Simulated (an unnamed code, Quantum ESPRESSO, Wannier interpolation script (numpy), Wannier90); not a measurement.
# CdAg: intrinsic spin Hall effect, part 2 of 2

Aim: the intrinsic spin Hall conductivity of CdAg and its change with filling.

Quantum ESPRESSO and Wannier90; PBE, plane waves, spinors with spin–orbit coupling; Wannier interpolation.

So far. Step 2 (Self-consistent run): The run, held to time reversal, converged; its Fermi energy lies at 16.67 eV on this program's zero.

### Step 7. Check of the interpolation

Level of this step: PBE plane-wave DFT on spinors with spin-orbit coupling, PseudoDojo norm-conserving fully relativistic potentials; Wannier interpolation (Wannier90).

Before any sum the model is held against the path.

w.win reads:

```
(the same file with)
geninterp = true
```

The run is started by

```sh
$ OMP_NUM_THREADS=1 postw90.x w > geninterp.out
```

Log:

```text
[excerpt: banners, tables of k-points and intermediate centres left out]
                                    SYSTEM
                                    ------
                              Lattice Vectors (Ang)
                    a_1     1.680622  -2.399279   0.000000
                    a_2     1.680622   2.399279   0.000000
                    a_3     0.000000   0.000000   4.693352
                   Unit Cell Volume:      37.84982  (Ang^3)
                        Reciprocal-Space Vectors (Ang^-1)
                    b_1     1.869304  -1.309390   0.000000
                    b_2     1.869304   1.309390  -0.000000
                    b_3    -0.000000   0.000000   1.338741
 *----------------------------------------------------------------------------*
 |   Site       Fractional Coordinate          Cartesian Coordinate (Ang)     |
 +----------------------------------------------------------------------------+
 | cd   1   0.50000   0.50000   0.50000   |    1.68062   0.00000   2.34668    |
 | ag   1   0.00000   0.00000   0.00000   |    0.00000   0.00000   0.00000    |
 *----------------------------------------------------------------------------*
 *-------------------------------- POSTW90 -----------------------------------*
 |  Number of Wannier Functions               :                36             |
 |  Number of electrons per state             :                 1             |
 |  Scissor shift applied to conduction bands :             0.000             |
 |  Number of valence bands                   :       not defined             |
 |  Fermi energy (eV)                         :             0.000             |
 |  Output verbosity (1=low, 5=high)          :                 1             |
 |  Timing Level (1=low, 5=high)              :                 1             |
[... cut ...]
 *----------------------------------------------------------------------------*
 *------------------------Generic Band Interpolation--------------------------*
 |  Compute Properties at given k-points      :                 T             |
 |  Calculate band gradients                  :                 F             |
 |  Write data into a single file             :                 T             |
 *----------------------------------------------------------------------------*
 *---------------------------------- K-MESH ----------------------------------*
 +----------------------------------------------------------------------------+
 |                    Distance to Nearest-Neighbour Shells                    |
 |                    ------------------------------------                    |
 |          Shell             Distance (Ang^-1)          Multiplicity         |
 |          -----             -----------------          ------------         |
 +----------------------------------------------------------------------------+
 | The b-vectors are chosen automatically                                     |
 | The following shells are used:                       1,  2,  3             |
 +----------------------------------------------------------------------------+
 |                        Shell   # Nearest-Neighbours                        |
 |                        -----   --------------------                        |
 |                          1               2                                 |
 |                          2               4                                 |
 |                          3               2                                 |
 +----------------------------------------------------------------------------+
 | Completeness relation is fully satisfied [Eq. (B1), PRB 56, 12847 (1997)]  |
 +----------------------------------------------------------------------------+
 |                  b_k Vectors (Ang^-1) and Weights (Ang^2)                  |
 |                  ----------------------------------------                  |
 |            No.         b_k(x)      b_k(y)      b_k(z)        w_b           |
 |            ---        --------------------------------     --------        |
 +----------------------------------------------------------------------------+
 |                           b_k Directions (Ang^-1)                          |
 |                           -----------------------                          |
 |            No.           x           y           z                         |
 |            ---        --------------------------------                     |
 +----------------------------------------------------------------------------+
 Reading restart information from file w.chk :
 written on   at 22:31:56 ... done
 *---------------------------------------------------------------------------*
 |                      Generic Band Interpolation routines                  |
 *---------------------------------------------------------------------------*
 |                                All done.                                  |
 *---------------------------------------------------------------------------*
 *===========================================================================*
 *===========================================================================*
 All done: postw90 exiting
```

Wannier model against the run's bands. The electronic bands at the labelled points (eV, zero at the Fermi level; # counts the bands kept):

```csv
point,#9,#10,#11,#12,#13,#14,#15,#16
Γ,-4.30,-4.30,-4.03,-4.03,-1.48,-1.48,1.56,1.56
halfway,-4.53,-4.53,-4.34,-4.34,1.41,1.41,2.34,2.34
Y,-3.45,-3.45,-1.67,-1.67,1.19,1.19,4.98,4.98
halfway,-3.78,-3.78,-1.14,-1.14,1.14,1.14,3.16,3.16
C0,-4.34,-4.34,-0.01,-0.01,0.19,0.19,1.43,1.43
halfway,-3.93,-3.93,-2.62,-2.62,-1.32,-1.32,5.48,5.48
Σ0,-4.34,-4.34,-0.01,-0.01,0.19,0.19,1.43,1.43
halfway,-4.47,-4.47,-3.95,-3.95,2.00,2.00,2.46,2.46
Γ,-4.30,-4.30,-4.03,-4.03,-1.48,-1.48,1.56,1.56
halfway,-4.37,-4.37,-4.08,-4.08,-3.65,-3.65,5.41,5.41
Z,-4.55,-4.55,-4.36,-4.36,-4.10,-4.10,11.30,11.30
```

The same for DFT:

```csv
point,#9,#10,#11,#12,#13,#14,#15,#16
Γ,-4.30,-4.30,-4.03,-4.03,-1.48,-1.48,1.56,1.56
Y,-3.45,-3.45,-1.81,-1.81,1.02,1.02,4.30,4.30
C0,-4.33,-4.33,0.06,0.06,0.24,0.24,1.44,1.44
Σ0,-4.33,-4.33,0.06,0.06,0.24,0.24,1.44,1.44
Γ,-4.30,-4.30,-4.03,-4.03,-1.48,-1.48,1.56,1.56
Z,-4.55,-4.55,-4.36,-4.36,-4.10,-4.10,9.37,9.37
```

This step gave:

| Item | Value |
| --- | --- |
| miss along the path near the Fermi energy, r.m.s. | 0.0699 eV |
| miss along the path near the Fermi energy, largest | 0.1706 eV |

### Step 8. Interpolation on dense meshes

Now the model is summed over the zone. Several meshes show the convergence; the finer ones use the symmetry of the state to skip equivalent points.

A script takes Wannier90's subspace and gauge as they are, with no iterations of its own, and reads the exact spin matrices. Pairs of states closer than 0.02 eV are damped in the spin and orbital sums (the key broadening serves the optics alone). Meshes are rounded to multiples of the Wannier mesh, and the results are averaged over the point group, which imposes its zeros and equalities. 

berry.in reads:

```
seed = w
model = wannier90
reduce_mesh = true
fermi_energy = 16.66979
temperature = 300
threads = 2
electrons = 23
meshes = 20 20 12  40 40 24  55 55 33
outer_window = 6.39 50.89
frozen_window = 6.39 19.67
broadening = 0.2
```

The run is started by

```sh
$ python berry.py berry.in
```

Log:

```text
Wannier interpolation of Berry-phase quantities

 bands 74, functions 36, k-points 75 (5 5 3), neighbours 8
 states in the outer window: 64 to 72; frozen: 22 to 26
 subspace: Omega_I = 25.7151 A^2 [...]; least singular value of the projections 2.54e-01; [...]; share on the trial orbitals 0.9866
 total spread 44.6328 A^2
   n      centre (A)                     spread (A^2)
   1    1.6806    0.0000    2.3467     1.9812
   2    1.6806    0.0000    2.3467     1.9812
   3    1.6806    0.0000    2.3467     1.9050
   4    1.6806    0.0000    2.3467     1.9050
   5    1.6806    0.0000    2.3467     1.9681
   6    1.6806    0.0000    2.3467     1.9681
[...]
sums are averaged over 16 operations of the point group (8 with time reversal)
 Fermi level of the model for 23 electrons at 300 K: 16.3673 eV (-302 meV from the typed one)
 model ready after 7 s

 anomalous Hall conductivity at the Fermi level (S/cm)
   mesh            T = 0: yz          zx          xy    |  T: yz          zx          xy       seconds   points summed
   20   20   12          0.0         0.0         0.0  |         0.0         0.0         0.0       5.9      4800
   40   40   24          0.0         0.0         0.0  |         0.0         0.0         0.0       9.6      7875
   55   55   33          0.0         0.0         0.0  |         0.0         0.0         0.0      19.7     16200
 mesh 20 20 12: spin Hall z:xy x:yz y:zx      50.3      36.6      39.5; orbital    -344.6    -357.6      16.7; Nernst   0.000   0.000   0.000
 mesh 40 40 24: spin Hall z:xy x:yz y:zx      45.2      38.9      43.4; orbital    -346.3    -352.0      47.2; Nernst   0.000   0.000   0.000
 mesh 55 55 33: spin Hall z:xy x:yz y:zx      39.6      45.7      55.2; orbital    -352.4    -350.4     -10.8; Nernst   0.000   0.000   0.000
 largest part removed by the averaging on the shifted mesh 20 20 12 (noise of model and mesh): ahc 0, shc 2, ohc 312

 at the Fermi level, T = 300 K: states below 23.003, density of states 0.531 /eV a cell
[...]
plasma energies xx yy zz (eV):    8.584    9.123    8.585
[...]
spin Hall conductivity ((hbar/e) S/cm); rows current, columns field
   x         0.0        0.0        0.0
             0.0        0.0       45.7
             0.0      -48.5        0.0
   y         0.0        0.0      -53.2
             0.0        0.0        0.0
            55.2        0.0        0.0
   z         0.0       39.6        0.0
           -40.0        0.0        0.0
             0.0        0.0        0.0
 orbital (atom-centred) Hall conductivity ((hbar/e) S/cm); rows current, columns field
   x         0.0        0.0        0.0
             0.0        0.0     -350.4
             0.0      168.8        0.0
   y         0.0        0.0      365.1
             0.0        0.0        0.0
           -10.8        0.0        0.0
   z         0.0     -352.4        0.0
           428.7        0.0        0.0
             0.0        0.0        0.0
[...]
done after 42 s
```

Wall time 43 s (2 threads); peak memory 0.4 GiB.

The model misses the run's bands near the Fermi energy by more than 50 meV r.m.s. or 400 meV, so its sums are not taken as properties.

Numbers from this step:

| Item | Value |
| --- | --- |
| least singular value of the projections | 0.2542 |
| miss along the path near the Fermi energy, r.m.s. | 0.0699 eV |
| miss along the path near the Fermi energy, largest | 0.1706 eV |

### Step 9. Spin Hall conductivity by postw90

postw90 gives one component by its own formula, as a check of size and sign.

w.win reads:

```
(the same file with)
berry = true
berry_task = shc
shc_method = qiao
berry_kmesh = 15 15 9
shc_alpha = 2
shc_beta = 3
shc_gamma = 1
kubo_adpt_smr = false
kubo_smr_fixed_en_width = 0.05
fermi_energy_min = 15.6698
fermi_energy_max = 17.6698
fermi_energy_step = 0.1
```

The run is started by

```sh
$ OMP_NUM_THREADS=1 mpirun -n 2 postw90.x w > shc.out
```

Log:

```text
[excerpt: banners, tables of k-points and intermediate centres left out]
                                    SYSTEM
                                    ------
                              Lattice Vectors (Ang)
                    a_1     1.680622  -2.399279   0.000000
                    a_2     1.680622   2.399279   0.000000
                    a_3     0.000000   0.000000   4.693352
                   Unit Cell Volume:      37.84982  (Ang^3)
                        Reciprocal-Space Vectors (Ang^-1)
                    b_1     1.869304  -1.309390   0.000000
                    b_2     1.869304   1.309390  -0.000000
                    b_3    -0.000000   0.000000   1.338741
 *----------------------------------------------------------------------------*
 |   Site       Fractional Coordinate          Cartesian Coordinate (Ang)     |
 +----------------------------------------------------------------------------+
 | cd   1   0.50000   0.50000   0.50000   |    1.68062   0.00000   2.34668    |
 | ag   1   0.00000   0.00000   0.00000   |    0.00000   0.00000   0.00000    |
 *----------------------------------------------------------------------------*
 *-------------------------------- POSTW90 -----------------------------------*
 |  Number of Wannier Functions               :                36             |
 |  Number of electrons per state             :                 1             |
 |  Scissor shift applied to conduction bands :             0.000             |
 |  Number of valence bands                   :       not defined             |
 |  Fermi energy     :      21 steps from   15.670 to   17.670 eV             |
 |  Output verbosity (1=low, 5=high)          :                 1             |
 |  Timing Level (1=low, 5=high)              :                 1             |
[... cut ...]
 +----------------------------------------------------------------------------+
 | Completeness relation is fully satisfied [Eq. (B1), PRB 56, 12847 (1997)]  |
 +----------------------------------------------------------------------------+
 |                  b_k Vectors (Ang^-1) and Weights (Ang^2)                  |
 |                  ----------------------------------------                  |
 |            No.         b_k(x)      b_k(y)      b_k(z)        w_b           |
 |            ---        --------------------------------     --------        |
 +----------------------------------------------------------------------------+
 |                           b_k Directions (Ang^-1)                          |
 |                           -----------------------                          |
 |            No.           x           y           z                         |
 |            ---        --------------------------------                     |
 +----------------------------------------------------------------------------+
 Reading restart information from file w.chk :
 written on   at 22:31:56 ... done
 Reading overlaps from w.mmn in get_AA_R
 Reading spin matrices from w.spn in get_SS_R : Created
 Reading spin matrices from w.spn in get_SHC_R : Created
 Reading overlaps from w.mmn in get_SHC_R
 Properties calculated in module  b e r r y
   * Spin Hall Conductivity
     Qiao's SHC (Phys.Rev.B 98.214402)
     Fermi energy scan
 Calculation started
   k-points       wall      diff
 Interpolation grid: 15 15 9
 Using fixed smearing
       fixed smearing width    0.050 eV
 Output data files related to Spin Hall conductivity:
   * w-shc-fermiscan.dat
 All done: postw90 exiting
```

T = 0 K, mesh [15, 15, 9]. Table of spin Hall conductivity, x:yz by shift of the Fermi energy, zero at the Fermi energy typed for the model:

```csv
shift of the Fermi energy (eV),"spin Hall conductivity, x:yz ((hbar/e) S/cm)"
-1.000,43.8
-0.900,38.5
-0.800,38.1
-0.700,36.6
-0.600,33.4
-0.500,32.3
-0.400,26.9
-0.300,31.3
-0.200,31.2
-0.100,25.6
0.000,18.9
0.100,17.9
0.200,14.6
0.300,4.7
0.400,-1.9
0.500,1.4
0.600,0.6
0.700,-9.8
0.800,-127
0.900,-131
1.000,-145
```

The scan is centred on the Fermi energy typed for the model. At zero temperature and on this coarse mesh it is a rough check.

### Step 10. Summary of results

* Hall conductivities: none obtained

What this shows: No Hall value is taken from this chain: the model missed its limits, as told above.

[Logs and program files are shortened in this print: banners, set-up blocks, solver, clock and traceback lines can be left out without a mark of their own.]

[Logs are printed without paths, hosts, clocks, repeated set-up lines and the standing remarks that a program may print on its own settings, such as how far it seeks lower states.]

[Hosts, paths, dates, database ids (printed as entryN), source tags and the programs' standing remarks are cut or masked in the printed files.]

[Where a cell is said to come from a database of computed structures, the database is the Materials Project.]

[Lattice constants of own cells that a recipe calls measured were typed without a cited source.]

[This study's Quantum ESPRESSO runs used version 7.5.]
